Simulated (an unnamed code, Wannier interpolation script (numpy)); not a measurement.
# CuPd: Hall response at cheaper and tighter settings, part 2 of 2

Cheaper and tighter settings are run for CuPd. Which results move, and what do they cost?

unnamed code; PBE, plane waves, spinors with spin–orbit coupling; Wannier interpolation.

So far. Step 8 (Self-consistent run, the unnamed code): The run, held to time reversal, converged; its Fermi energy lies at 17.12 eV on this program's zero. Step 8 (Self-consistent run, the unnamed code): Against the run before, the free energy moves by -4.8 meV an atom.

## 9. Wannier functions

Level of this step: PBE plane-wave DFT on spinors with spin-orbit coupling, PAW potentials; Wannier functions (unnamed code).

The Wannier step is made anew for this run.

Trial orbitals: Cu 4s, Cu 4p, Cu 3d, Pd 5s, Pd 5p and Pd 4d (36 spinor functions). The windows are counted from the Fermi energy of the run before: outer to 42.9 eV above it, frozen to 4.0 eV.

input.yaml reads:

```yaml
crystal:
  lattice:
    - [1.517327, -2.19697, 0.0]
    - [1.517327, 2.19697, 0.0]
    - [0.0, 0.0, 4.187999]
  atoms:
    - { symbol: Cu, position: [0.0, 0.0, 0.0] }
    - { symbol: Pd, position: [0.5, 0.5, 0.5] }
kpoints:
  mp_grid: { grid: [11, 11, 7] }
scf:
  occupations: { method: fermi_dirac, width: 0.05 }
  n_extra_bands: 17
  max_iter: 120
hamiltonian:
  xc: pbe
magnetization:
  noncollinear: true
  spin_orbit: true
checkpoint:
  read: ck
output:
  wannier:
    kmesh: [7, 7, 4]
    projections:
      - { species: Cu, l: s, shell: 4 }
      - { species: Cu, l: p, shell: 4 }
      - { species: Cu, l: d, shell: 3 }
      - { species: Pd, l: s, shell: 5 }
      - { species: Pd, l: p, shell: 5 }
      - { species: Pd, l: d, shell: 4 }
    seedname: w
    disentanglement: { window: [9.31, 60.03], frozen_window: [9.31, 21.12] }
```

Started as:

```bash
dft run input.yaml --threads 2 --pin off --max-ram 5120MiB --backend cpu --events-out ev --progress --plain --runs-dir out
```

Numbers of over 12 decimals in the logs are rounded to 6 here.

Output:

```text
[...]
Crystal: 2 atoms, lattice volume = 27.922 Å³
Basis set: ecut = 420 eV, 543 PW (Γ)
Bands: 54, of which v1, the nominal top of the filled ones, is band 37 counted from 1 (36 counted from 0)
Symmetry: 8 space group operations + 8 with time reversal
[...]
k-points: 144 of 847
Projection manifold: j_resolved (fully-relativistic pseudo-atomic orbitals)
[...]
k-point 0: bands = [... 33 lower, 16.1433, 16.4417, 16.4417, 17.1480, 17.1480, 18.2114, 18.2114, 23.8886, ... 13 higher]
  k-point 1: bands = [... 33 lower, 16.0827, 16.4253, 16.4253, 16.9848, 16.9848, 17.3462, 17.3462, 25.0911, ... 13 higher]
  k-point 2: bands = [... 33 lower, 15.8647, 15.9629, 15.9629, 16.4017, 16.4017, 16.6051, 16.6051, 27.5939, ... 13 higher]
  k-point 143: bands = [... 33 lower, 16.1071, 17.5372, 17.5372, 20.1982, 20.1982, 21.5067, 21.5067, 23.1769, ... 13 higher]
[key lines of the parts left out:]
SCF converged after 3 iterations
Magnetization: |M| = 0.0000 μB,  M = (+0.0000, +0.0000, +0.0000) μB
Free energy (F): -13600.517477 eV
Fermi energy:    17.122972 eV
```

It took 79 s on 2 threads of Arm Neoverse V2, shared host; peak memory 1.3 GiB; 2.5 min of CPU time.

The run wrote the overlaps, projections and energies for the next step.

## 10. Sums over the zone

The script again builds its own model from the overlaps and sums it.

berry.in reads:

```
seed = w
model = projections
fermi_energy = 17.12298
temperature = 300
threads = 2
electrons = 21
meshes = 14 14 8  35 35 20  49 49 28
reduce_mesh = true
outer_window = 9.31 58.94
frozen_window = 9.31 21.12
subspace_iterations = 15
spread_steps = 150
start = atomic
l_leaves_out = 2 5  # p shells of the metals
broadening = 0.1
bands_file = bands.tsv
path = 0 0 0  -0.5 0.5 0  -0.36924773 0.63075227 0  0.36924773 0.36924773 0  0 0 0  0 0 0.5
check_window = 1.5
```

Started as:

```bash
python berry.py berry.in
```

Output:

```text
Wannier interpolation of Berry-phase quantities

 bands 86, functions 36, k-points 196 (7 7 4), neighbours 8
 states in the outer window: 60 to 68; frozen: 20 to 24
 subspace: Omega_I = 22.8867 A^2 after 15 iterations; least singular value of the projections 4.56e-02; spread descent 21 steps; share on the trial orbitals 0.9913
 total spread 37.3184 A^2
   n      centre (A)                     spread (A^2)
   1    0.0000    0.0000    0.0000     1.3625
   2    0.0000    0.0000    0.0000     1.3625
   3    0.0000    0.0000    0.0000     1.5729
   4    0.0000    0.0000    0.0000     1.5729
   5    0.0000    0.0000    0.0000     1.5757
   6    0.0000    0.0000    0.0000     1.5757
[...]
sums are averaged over 16 operations of the point group (8 with time reversal)
 Fermi level of the model for 21 electrons at 300 K: 17.1771 eV (+54 meV from the typed one)

 bands on the path within 1.5 eV of the Fermi level: miss against the run's own, r.m.s. 3.7 meV, largest 23 meV (1372 levels)
 model ready after 19 s

 anomalous Hall conductivity at the Fermi level (S/cm)
   mesh            T = 0: yz          zx          xy    |  T: yz          zx          xy       seconds   points summed
   14   14    8          0.0         0.0         0.0  |         0.0         0.0         0.0       2.0      1568
   35   35   20          0.0         0.0         0.0  |         0.0         0.0         0.0       6.9      5292
   49   49   28          0.0         0.0         0.0  |         0.0         0.0         0.0      15.7     12544
 mesh 14 14 8: spin Hall z:xy x:yz y:zx     482.1     567.0     411.5; orbital    -531.2    -364.5     185.0; Nernst   0.000   0.000   0.000
 mesh 35 35 20: spin Hall z:xy x:yz y:zx     446.0     647.0     535.1; orbital    -311.7    -551.4     151.3; Nernst   0.000   0.000   0.000
 mesh 49 49 28: spin Hall z:xy x:yz y:zx     443.3     671.1     478.9; orbital    -334.2    -582.8     166.4; Nernst   0.000   0.000   0.000
 largest part removed by the averaging on the shifted mesh 14 14 8 (noise of model and mesh): ahc 0, shc 23, ohc 180

 at the Fermi level, T = 300 K: states below 20.996, density of states 0.869 /eV a cell
[...]
plasma energies xx yy zz (eV):    6.405    6.652    5.731
[...]
spin Hall conductivity ((hbar/e) S/cm); rows current, columns field
   x         0.0        0.0        0.0
             0.0        0.0      671.1
             0.0     -636.4        0.0
   y         0.0        0.0     -516.1
             0.0        0.0        0.0
           478.9        0.0        0.0
   z         0.0      443.3        0.0
          -454.6        0.0        0.0
             0.0        0.0        0.0
 orbital (atom-centred) Hall conductivity ((hbar/e) S/cm); rows current, columns field
   x         0.0        0.0        0.0
             0.0        0.0     -582.8
             0.0       36.1        0.0
   y         0.0        0.0      194.3
             0.0        0.0        0.0
           166.4        0.0        0.0
   z         0.0     -334.2        0.0
           102.6        0.0        0.0
             0.0        0.0        0.0
[...]
done after 43 s
```

Wall time 44 s (2 threads); peak memory 0.92 GiB.

Counting electrons on the dense mesh moves the Fermi energy by +54 meV from the typed one; the mesh and smearing of the self-consistent run and the miss of the model all enter. All sums of the script use the moved value.

The model follows the run's bands within 1.5 eV of the Fermi energy to 3.7 meV r.m.s. and 23 meV at worst, inside the 50 and 400 meV that were set as limits.

On the meshes from coarse to fine the spin Hall component z:xy at 300 K reads 482, 446 and 443 (hbar/e) S/cm. The last step changes it by under 1 %, so at the Fermi energy the sum has settled for this model.

## 11. The runs together

```csv
run,spin Hall conductivity ((hbar/e) S/cm),"miss along the path near the Fermi energy, r.m.s. (eV)",core-minutes
"420 eV, SCF 7×7×4, Wannier 5×5×3",452,0.0144,3.3
"420 eV, SCF 8×8×5, Wannier 6×6×4",457,0.00470,4.4
"420 eV, SCF 11×11×7, Wannier 7×7×4",443,0.00373,4.9
```

The runs together, line x:yz. Table of spin Hall conductivity, x:yz by shift of the Fermi energy, zero at the neutral filling; values in (hbar/e) S/cm:

```csv
shift of the Fermi energy (eV),"420 eV, SCF 7×7×4, Wannier 5×5×3","420 eV, SCF 8×8×5, Wannier 6×6×4","420 eV, SCF 11×11×7, Wannier 7×7×4"
-1.50,360,564,517
-1.40,638,497,507
-1.30,628,656,608
-1.20,924,832,824
-1.10,981,968,915
-1.00,1353,1375,1340
-0.90,1586,1548,1537
-0.80,1579,1534,1541
-0.65,1349,1265,1264
-0.55,1030,989,1026
-0.45,911,906,890
-0.35,817,755,806
-0.25,771,696,699
-0.15,750,709,719
-0.05,704,671,796
0.00,628,612,671
0.05,553,532,561
0.15,457,475,472
0.25,400,412,463
0.35,317,386,412
0.45,280,343,360
0.55,245,278,317
0.65,214,243,245
0.80,178,186,190
0.90,159,156,166
1.00,139,118,135
1.10,89.9,88.4,116
1.20,61.3,80.9,106
1.30,83,86.2,95.6
1.40,80.1,90.3,30.1
1.50,80.8,84.1,66.7
```

## 12. Results

```yaml
spin_hall_conductivity_z_xy_420_ev_scf_7x7x4_wannier_5x5x3: 452 (hbar/e) S/cm, in doubt
spin_hall_conductivity_z_xy_420_ev_scf_8x8x5_wannier_6x6x4: 457 (hbar/e) S/cm, in doubt
spin_hall_conductivity_z_xy_420_ev_scf_11x11x7_wannier_7x7x4: 443 (hbar/e) S/cm
```

In words: From the first to the last of the runs compared the spin Hall conductivity goes from 452 to 443 (hbar/e) S/cm, at 1.5 times the cost; the last two runs differ by about 14, less than the last mesh step of their own sums (25), so at the Fermi energy no effect of these settings is shown. In doubt for 420 eV, SCF 7×7×4, Wannier 5×5×3: the spin Hall value (not converged in the mesh). In doubt for 420 eV, SCF 8×8×5, Wannier 6×6×4: the spin Hall value (not converged in the mesh). Only the intrinsic part is computed; wherever there are carriers, scattering adds side-jump and skew parts of either sign. The cell comes from a database of computed structures and need not be a phase that has been made.

[Logs and program files are shortened in this print: banners, set-up blocks, solver, clock and traceback lines can be left out without a mark of their own.]

[Logs are printed without paths, hosts, clocks, repeated set-up lines and the standing remarks that a program may print on its own settings, such as how far it seeks lower states.]

[Hosts, paths, dates, database ids (printed as entryN), source tags and the programs' standing remarks are cut or masked in the printed files.]

[Where a cell is said to come from a database of computed structures, the database is the Materials Project.]

[Lattice constants of own cells that a recipe calls measured were typed without a cited source.]
